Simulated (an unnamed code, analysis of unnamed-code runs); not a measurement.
# Cl_O in SiO2 (P3_121), charge 0, part 2 of 2

One charge state (0) of a substitutional impurity in SiO2 (P3_121), run in a cell of 72 host atoms with 1 O taken out and 1 Cl put in.

unnamed code; plane-wave PAW DFT, PBE; relaxation and single points of a defect supercell.

So far: The structure; Relaxation, PBE.

### Step 2. Relaxation, PBE (continued)

Level of this step: plane-wave PAW DFT, PBE; relaxation of all atoms of a defect supercell; PAW set soft_1 (unnamed code).

Relaxation path (22 of 36):

| step | energy less that of the first step (eV) | largest force component (eV/Å) |
| --- | --- | --- |
| 1 | 0.0000 | 21.9300 |
| 3 | -10.2040 | 2.0262 |
| 4 | -10.5833 | 0.5136 |
| 6 | -10.7056 | 0.2150 |
| 8 | -10.7261 | 0.1474 |
| 9 | -10.7442 | 0.1696 |
| 11 | -10.7694 | 0.3358 |
| 13 | -10.8334 | 0.7857 |
| 14 | -10.8934 | 0.4139 |
| 16 | -10.9486 | 0.5326 |
| 18 | -11.0399 | 0.2372 |
| 19 | -11.0979 | 0.3827 |
| 21 | -11.2471 | 0.3488 |
| 23 | -11.1432 | 0.8966 |
| 24 | -11.3057 | 0.2254 |
| 26 | -11.3030 | 0.4533 |
| 28 | -11.3290 | 0.0595 |
| 29 | -11.3310 | 0.0328 |
| 31 | -11.3322 | 0.0257 |
| 33 | -11.3322 | 0.0457 |
| 34 | -11.3324 | 0.0169 |
| 36 | -11.3325 | 0.0056 |

Relaxation steps 10, 16, 23, 26, 27, 33, 35 were tried and not accepted.

The atoms that moved most (Å, from the sites as typed, ahead of the random displacement):

| atom | dx | dy | dz | length |
| --- | --- | --- | --- | --- |
| Cl14 | 0.756 | 0.668 | 0.542 | 1.145 |
| O35 | -0.638 | 0.262 | 0.452 | 0.824 |
| O4 | 0.097 | -0.269 | -0.320 | 0.429 |
| O36 | 0.027 | 0.300 | 0.236 | 0.383 |
| Si30 | -0.164 | 0.181 | 0.243 | 0.345 |
| Si65 | -0.154 | 0.124 | 0.173 | 0.262 |
| O70 | 0.249 | -0.029 | -0.071 | 0.260 |
| Si10 | -0.099 | -0.168 | -0.168 | 0.257 |

The largest force component ends at 0.0056 eV/Å, within the tolerance of 0.01 eV/Å. The energy fell by 11.33 eV, counted from the randomly displaced start.

Neighbours of Cl14 at the end:

| atom | distance (Å) |
| --- | --- |
| Si30 | 2.054 |
| Si10 | 2.656 |
| O35 | 2.760 |
| O70 | 2.844 |
| O9 | 2.938 |
| O34 | 2.981 |
| O51 | 3.015 |
| O15 | 3.124 |

Among the bonds that opened: Si10–Cl14 1.63 to 2.66 Å.

### Step 3. Single point

This run also reports how far each state near the gap is spread, and the spin density at the nuclei.

Input file q0_M1.point/input.yaml:

```yaml
crystal:
  checkpoint: "../q0_M1.relax_smeared.run"
  host: checkpoint
basis:
  ecutwfc: 420
  xc_grid: 2
hamiltonian:
  xc: pbe
  pseudopotentials: { kind: paw, paw: { folder: soft_1 } }
kpoints:
  mp_grid: { grid: [1, 1, 1] }
magnetization:
  spin_polarized: true
  initial_magnetization: 1
  spin_locking: { lock_magnetization: hard }
scf:
  occupations: { method: fermi_dirac, width: 0.01 }
  max_iter: 60
output:
  forces: true
  eigenvalues: true
  charged_corrections:
    epsilon: [2.49, 2.49, 2.52]
    static_epsilon: [4.64, 4.64, 4.86]
    defect_position: [0.292776, 0.420713, 0.563902]
  eigenstates: { localisation: true }
  populations: true
  efg: {}
  band_densities: [{ bands: [v1, v1] }, { bands: [c1, c1] }]
  write_density: true
  write_potential: true
  volumetric_format: npy
  elf: true
checkpoint:
  read: "../q0_M1.relax_smeared.run"
  write: "../q0_M1.point.run"
  compress: false
  write_wavefunctions: false
  write_every: 100000
```

Run with:

```
$ dft run input.yaml --threads 4 --pin off --max-ram 7536MiB --backend cpu --events-out ev --progress --plain --runs-dir out
```

Numbers of over 12 decimals in the logs are rounded to 6 here.

Log:

```text
[...]
crystal.checkpoint: the structure is that of <dir>, a `relax` run, at its step 36: its result, under pbe at a charge of 0 e; 72 atoms read, 0 with a starting moment; crystal.structure_sha256 for this input is
[...]
Crystal: 72 atoms, lattice volume = 962.188 Å³
Basis set: ecut = 420 eV, 18793 PW (Γ), exchange–correlation on 144×144×150 points (8 copies of the dense FFT grid, shifted against one another)
Bands: 265, of which v1, the nominal top of the filled ones, is band 193 counted from 1 (192 counted from 0)
Symmetry: 1 space group operations
[...]
k-points: 1
[...]
Stability of the state it starts from, as read at its close in the collinear treatment: not read negative (Ritz values of 1 − χ₀K, real part plus size of imaginary part, from 1.0 to 1.4, by its mixing steps under no symmetry); [...]
Starting moments: Σ|m| = 1 μB on 72 of 72 sites; this step starts from the density that it was given
[...]
SCF iter   1: F=—  HF=-43086.636643 eV  |F-HF|=—  |Δ(HF+E_count)|=         —  Δρ=1.03e-6 (↑1.03e-6 ↓1.01e-6)  dr2=2.83e-8  dr2_m=2.00e-11  M=1.000 μB ∫|m|=1.046 μB  β_m=0.30  ethr=2.33e-11  ⟨swp⟩=5.0  Hψ=1267  notcnv=0
[...]
SCF iter   2: F=-43086.636643 eV  HF=-43086.636643 eV  |F-HF|=5.60e-10  |Δ(HF+E_count)|=   2.87e-9  Δρ=5.71e-7 (↑5.71e-7 ↓5.63e-7)  dr2=8.52e-9  dr2_m=1.14e-11  M=1.000 μB ∫|m|=1.046 μB  ethr=7.35e-12  ⟨swp⟩=8.0  Hψ=2984  notcnv=0
SCF 1 converged in 2 iterations: F = -43086.636643 eV  dr2 = 8.52e-9
[...]
SCF converged after 2 iterations
[...]
Magnetization: 1.0000 μB (193.0000 up, 192.0000 down)
Absolute magnetization: 1.0471 μB (∫|ρ↑−ρ↓|, with the PAW one-centre terms)
[...]
Per-site moments (μB) at R_I (Å): [(4.5203393133965934e-5, 0.670875), (-0.000304031, 0.666482), (5.3971528995564044e-5, 0.665465), [... 69 left out ...]
Free energy (F): -43086.636643 eV
[...]
Internal energy: -43086.636643 eV  (E = F + TS)
E sigma→0 (E₀):  -43086.636643 eV
Fermi energy:    6.296639 (↑ 6.745304, ↓ 4.604215) eV
[...]
--- Forces (eV/Å), atoms counted from 1 ---
  atom   1  Si    -0.00039468    -0.00129947    -0.00035744
  atom   2  Si    -0.00053560    -0.00164216    -0.00186049
  [... 1 atom left out ...]
  atom   4  O      0.00127634     0.00082163     0.00134020
  [... 4 atoms left out ...]
  atom   9  O      0.00072401     0.00070459    -0.00132271
  atom  10  Si     0.00290866    -0.00115628    -0.00043842
  [... 3 atoms left out ...]
  atom  14  Cl     0.00565162    -0.00179182    -0.00195450
  atom  15  O     -0.00026423    -0.00174851    -0.00108782
  atom  16  O     -0.00110680     0.00134764     0.00057372
  [... 9 atoms left out ...]
  atom  26  O      0.00176583    -0.00025793     0.00287490
  [... 3 atoms left out ...]
  atom  30  Si    -0.00442609     0.00243892     0.00058611
  [... 3 atoms left out ...]
  atom  34  O      0.00079049     0.00042595    -0.00129679
  atom  35  O      0.00117243     0.00084818     0.00069450
  [... 37 atoms left out ...]
  max |Σ_I F_I| component: 3.44e-5 eV/Å
--- PAW observables at the nuclei: V_zz in 10²¹ V/m², potentials from the cell's mean, atoms counted from 1 ---
  [... 6 lines on atoms farther from the defect left out ...]
  atom   4  O  V_zz =    +8.009881   η = 0.5176   by run symmetry: allowed
            electrostatic potential = -619.086823 V   contact ρ = 2159.251621 e/Å³   contact ρ_s (e/Å³): all electrons +0.716176, valence +0.841870
  [... 8 lines on atoms farther from the defect left out ...]
  atom   9  O  V_zz =    +9.774039   η = 0.1458   by run symmetry: allowed
[...]
atom  10  Si V_zz =    -2.496362   η = 0.6251   by run symmetry: allowed
[...]
atom  14  Cl V_zz =   +16.597346   η = 0.4398   by run symmetry: allowed
[...]
atom  15  O  V_zz =   +10.042477   η = 0.0907   by run symmetry: allowed
[...]
atom  16  O  V_zz =    +9.699912   η = 0.0776   by run symmetry: allowed
[...]
atom  26  O  V_zz =    +9.689724   η = 0.2182   by run symmetry: allowed
[...]
atom  30  Si V_zz =    +3.060849   η = 0.2258   by run symmetry: allowed
[...]
atom  34  O  V_zz =    +9.836556   η = 0.1032   by run symmetry: allowed
[...]
atom  35  O  V_zz =    +9.146255   η = 0.3577   by run symmetry: allowed
[...]
--- Band table (eV) ---
[...]
--- Löwdin populations: 72 sites ---
  site symbol       q [e]    m [muB]
     0     Si      2.2712     0.0005
     1     Si      2.2835     0.0024
  [... 1 atom left out ...]
     3      O      6.7327     0.0929
  [... 4 atoms left out ...]
     8      O      6.7544     0.0181
     9     Si      2.7521     0.6509
  [... 3 atoms left out ...]
    13     Cl      7.1075     0.0891
    14      O      6.7395     0.0014
    15      O      6.7426     0.0339
  [... 9 atoms left out ...]
    25      O      6.7556     0.0010
  [... 3 atoms left out ...]
    29     Si      2.4146    -0.0014
  [... 3 atoms left out ...]
    33      O      6.7431     0.0001
    34      O      6.7542     0.0014
  [... 37 atoms left out ...]
  spilling = 0.013619 (of n_electrons = 385.000000)
--- Band densities, each state counted as filled ---
  window                                       electrons  max residual (eV)  cut levels
  bands: [v1, v1]                    1.000000 + 1.000000             2.3e-5           0
  bands: [c1, c1]                    1.000000 + 1.000000             1.9e-5           0
```

It took 16 s on 4 threads of Arm Neoverse V2, shared host; peak memory 1.6 GiB; 58 s of CPU time.

States next to the filling edge at the first k-point, on the run's own zero (eigenstates.tsv). The participation number counts the atoms that a state is spread over, of 72; bands count from 0.

| spin | band | energy (eV) | occupation | participation | largest share on | share |
| --- | --- | --- | --- | --- | --- | --- |
| down | 186 | 1.976 | 1.00 | 31.6 | O9 | 0.06 |
| down | 187 | 1.998 | 1.00 | 31.2 | O43 | 0.07 |
| down | 188 | 2.033 | 1.00 | 28.4 | O17 | 0.07 |
| down | 189 | 2.096 | 1.00 | 31.1 | O9 | 0.08 |
| down | 190 | 2.128 | 1.00 | 32.6 | O51 | 0.06 |
| down | 191 | 2.179 | 1.00 | 20.5 | O8 | 0.11 |
| down | 192 | 7.029 | 0.00 | 5.3 | Si10 | 0.40 |
| down | 193 | 8.080 | 0.00 | 38.7 | Si10 | 0.11 |
| down | 194 | 9.443 | 0.00 | 13.9 | Si30 | 0.19 |
| down | 195 | 9.677 | 0.00 | 55.9 | Cl14 | 0.04 |
| down | 196 | 9.838 | 0.00 | 52.0 | O54 | 0.04 |
| up | 187 | 1.993 | 1.00 | 30.2 | O43 | 0.08 |
| up | 188 | 2.027 | 1.00 | 29.0 | O17 | 0.06 |
| up | 189 | 2.085 | 1.00 | 33.1 | O9 | 0.08 |
| up | 190 | 2.120 | 1.00 | 32.1 | O24 | 0.05 |
| up | 191 | 2.160 | 1.00 | 23.8 | O8 | 0.10 |
| up | 192 | 5.564 | 1.00 | 3.5 | Si10 | 0.49 |
| up | 193 | 7.926 | 0.00 | 68.2 | Si10 | 0.02 |
| up | 194 | 9.355 | 0.00 | 13.0 | Si30 | 0.19 |
| up | 195 | 9.616 | 0.00 | 46.7 | Si10 | 0.05 |
| up | 196 | 9.805 | 0.00 | 52.3 | O54 | 0.04 |
| up | 197 | 9.927 | 0.00 | 55.0 | Si65 | 0.03 |

Under PBE at the zone centre alone, the highest filled state is spin up, spread over 3 of 72 atoms, and the lowest empty one, 1.46 eV above it, is spin down, spread over 5 of 72 atoms.

Valence electrons by atom (Löwdin), nearest atoms first, with the excess over far atoms of the same element, which can also hold differences between inequivalent host sites (the log counts sites from 0):

| atom | distance from the centre (Å) | electrons | excess |
| --- | --- | --- | --- |
| Cl14 | 1.15 | 7.108 | - |
| Si10 | 1.82 | 2.752 | 0.480 |
| Si30 | 1.97 | 2.415 | 0.143 |
| O15 | 2.62 | 6.740 | -0.016 |
| O9 | 2.67 | 6.754 | -0.001 |
| O34 | 2.68 | 6.743 | -0.013 |
| O16 | 2.77 | 6.743 | -0.013 |
| O4 | 3.07 | 6.733 | -0.023 |

The largest moments in the atoms' spheres: Si10 0.11, O4 0.08, Cl14 0.08, O16 0.03, O9 0.02, Si12 0.00 μB.

Contact couplings A = (2/3) μ0 ge μB gN μN ρs / (2S h), for each element's most abundant magnetic isotope:

| atom | isotope | distance from the centre (Å) | contact spin density (e/Å³) | A (MHz) |
| --- | --- | --- | --- | --- |
| Si10 | 29Si | 1.82 | 9.69 | -1276.0 |
| O16 | 17O | 2.77 | 1.10 | -99.1 |
| Cl14 | 35Cl | 1.15 | 1.39 | 90.2 |
| O4 | 17O | 3.07 | 0.716 | -64.3 |
| O9 | 17O | 2.67 | 0.622 | -55.8 |
| Si12 | 29Si | 4.14 | 0.320 | -42.1 |
| Si38 | 29Si | 4.25 | 0.214 | -28.2 |
| O45 | 17O | 3.54 | 0.0960 | -8.6 |
| O44 | 17O | 5.20 | 0.0731 | -6.6 |
| O40 | 17O | 5.20 | 0.0703 | -6.3 |

Spin density in the bc plane at fractional x = 0.293, through the centre, with atoms of Si and O within 0.45 Å of it.

Ten even steps from '0' (0.00 e/Å³) to '9' (0.19 e/Å³), each cell a mean:
```
0000000000000000000000000000
0000000000000000000000000000
0000000000000000000000000000
0000000000000000000000000000
0000000000000000000000000000
0000000000000000000000000000
0000000000000000000000000000
0000000000000000000000000000
0000000000000000000000000000
0000000011000000000000000000
0000000145300000000000000000
0000000159730000000000000000
0000000038731000000000000000
0000000013321000000000000000
0000000000100000000000000000
0000000000000000000000000000
0000000000000000000000000000
0000000000000000000000000000
0000000000000000000000000000
0000000000000000000000000000
0000000000000000000000000000
0000000000000000000000000000
0000000000000000000000000000
0000000000000000000000000000
```
Columns run along b (10.0 Å), rows up along c (11.0 Å). Atoms in or near the plane, at fractional coordinates: Si at (0.27, 0.00), O at (0.43, 0.06), Si at (0.24, 0.48), Si at (0.78, 0.01), O at (0.93, 0.06), Si at (0.76, 0.50), O at (0.92, 0.57), O at (0.61, 0.81).

Valence density in the bc plane at fractional x = 0.293, through the centre, with atoms of Si and O within 0.45 Å of it. It is the smooth field of the valence electrons, not physical close to the nuclei.

Values in e/Å³, 13 rows by 16 columns, each cell a mean:
```
0.0 0.0 0.1 0.3 0.3 0.2 0.3 0.2 0.1 0.0 0.1 0.2 0.3 0.2 0.2 0.1
0.1 0.1 0.1 0.1 0.2 0.1 0.0 0.0 0.3 1.2 0.6 0.1 0.1 0.1 0.0 0.0
0.6 0.6 0.1 0.0 0.0 0.0 0.0 0.1 1.0 4.2 1.9 0.2 0.0 0.0 0.0 0.1
0.9 0.8 0.2 0.0 0.0 0.0 0.1 0.2 0.4 0.8 0.4 0.1 0.0 0.0 0.1 0.2
0.3 0.3 0.3 0.2 0.1 0.1 0.3 0.6 0.5 0.3 0.3 0.2 0.1 0.2 0.9 0.8
0.4 0.2 0.4 0.3 0.2 0.2 0.3 0.4 0.2 0.2 0.4 0.4 0.3 1.1 5.3 3.4
0.1 0.1 0.2 0.4 0.3 0.3 0.2 0.1 0.0 0.0 0.1 0.3 0.2 0.5 1.0 0.6
0.0 0.0 0.1 0.3 0.3 0.2 0.1 0.0 0.0 0.0 0.1 0.3 0.3 0.1 0.1 0.0
0.3 0.2 0.1 0.1 0.1 0.0 0.0 0.1 0.3 0.2 0.1 0.1 0.1 0.0 0.0 0.1
1.0 0.7 0.1 0.0 0.0 0.0 0.0 0.3 1.1 0.7 0.1 0.0 0.0 0.0 0.0 0.3
0.4 0.4 0.3 0.2 0.1 0.0 0.1 0.3 0.4 0.4 0.3 0.2 0.1 0.0 0.1 0.3
0.6 0.3 0.9 1.0 0.3 0.3 2.1 2.5 0.6 0.3 0.9 0.9 0.3 0.4 2.2 3.1
0.5 0.1 0.3 0.5 0.3 0.6 3.4 3.7 0.5 0.1 0.2 0.4 0.2 0.5 2.8 3.6
```
Columns run along b (10.0 Å), rows up along c (11.0 Å). Atoms in or near the plane, at fractional coordinates: Si at (0.27, 0.00), O at (0.43, 0.06), Si at (0.24, 0.48), Si at (0.78, 0.01), O at (0.93, 0.06), Si at (0.76, 0.50), O at (0.92, 0.57), O at (0.61, 0.81).

ELF in the bc plane at fractional x = 0.293, through the centre, with atoms of Si and O within 0.45 Å of it. It is the smooth field of the valence electrons, not physical close to the nuclei.

Ten even steps from '0' (0.00) to '9' (0.84), each cell a mean:
```
4000123321467630000122113566
0000135421111001210122211011
0100012211000037874100110000
5652000000000379999500000002
8986200000000389789720000015
8997400000000269998510000025
8985200000123334664100000014
3442111001467873123210013332
3125554102579996356651047887
6246775223478874257763279779
6124554357545641135652389569
5001222259952210012221169999
1000245437972000002453114565
0000356534651000002554211100
1100122211100011001221110000
6641000000001467510000000003
8985100000003799851000000026
9996200000003799851000000026
7874111000002588731110000014
2323466300123223235663001232
5137898511578741378985125788
8337999624888983378996258879
8314787426974883146763169758
8201232114999982012321238999
```
Columns run along b (10.0 Å), rows up along c (11.0 Å). Atoms in or near the plane, at fractional coordinates: Si at (0.27, 0.00), O at (0.43, 0.06), Si at (0.24, 0.48), Si at (0.78, 0.01), O at (0.93, 0.06), Si at (0.76, 0.50), O at (0.92, 0.57), O at (0.61, 0.81).

### Step 4. Results

| Property | Result |
| --- | --- |
| charge | 0 |
| total moment | 1.00 μB, locked in the input |
| energy gained in the first finished relaxation of this state as set up | 11.33 eV, from the randomly displaced start |
| largest displacement from the ideal sites | 1.15 Å |
| neighbours of Cl14 | Si 2.05, Si 2.66, O 2.76, O 2.84, O 2.94, O 2.98, O 3.02 Å |
| move of Cl14 off its site | 1.15 Å |
| highest filled state at the first k-point | spin up, spread over 3 of 72 atoms |
| lowest empty state at the first k-point | 1.46 eV above it, spin down, spread over 5 of 72 atoms |
| largest contact hyperfine coupling | -1276 MHz (29Si, Si10) |

In words: At charge 0 the cell relaxes by 11.33 eV from its start (a figure that depends in part on that start) in its first finished relaxation; after the last one (PBE) atoms stand up to 1.15 Å from the ideal sites; at the first k-point the highest filled state is spread over 3 of 72 atoms and the lowest empty one lies 1.46 eV above it. The energy fell by 11.332 eV from the randomly displaced start; against the sites as typed, Cl14 ends farthest off, by 1.15 Å. Cl14 ends 1.15 Å from where it was put, so the defect's name tells the start alone. What this leaves open: sampling at the zone centre alone can move energies of charged and open-shell states by tenths of an eV or more in cells of this size; PBE makes the gap too small and tends to spread out bound carriers.

[Logs are printed without paths, hosts, clocks, repeated set-up lines and the standing remarks that a program may print on its own settings, such as how far it seeks lower states.]

[Hosts, paths, dates, database ids (printed as entryN), source tags and the programs' standing remarks are cut or masked in the printed files.]

[A defect's name tells the site on which it was built; relaxed atoms can leave that site.]

[For some hosts the program warned that the k-mesh of the response run may be too coarse for force constants and the static dielectric constant; such warnings are not shown here.]
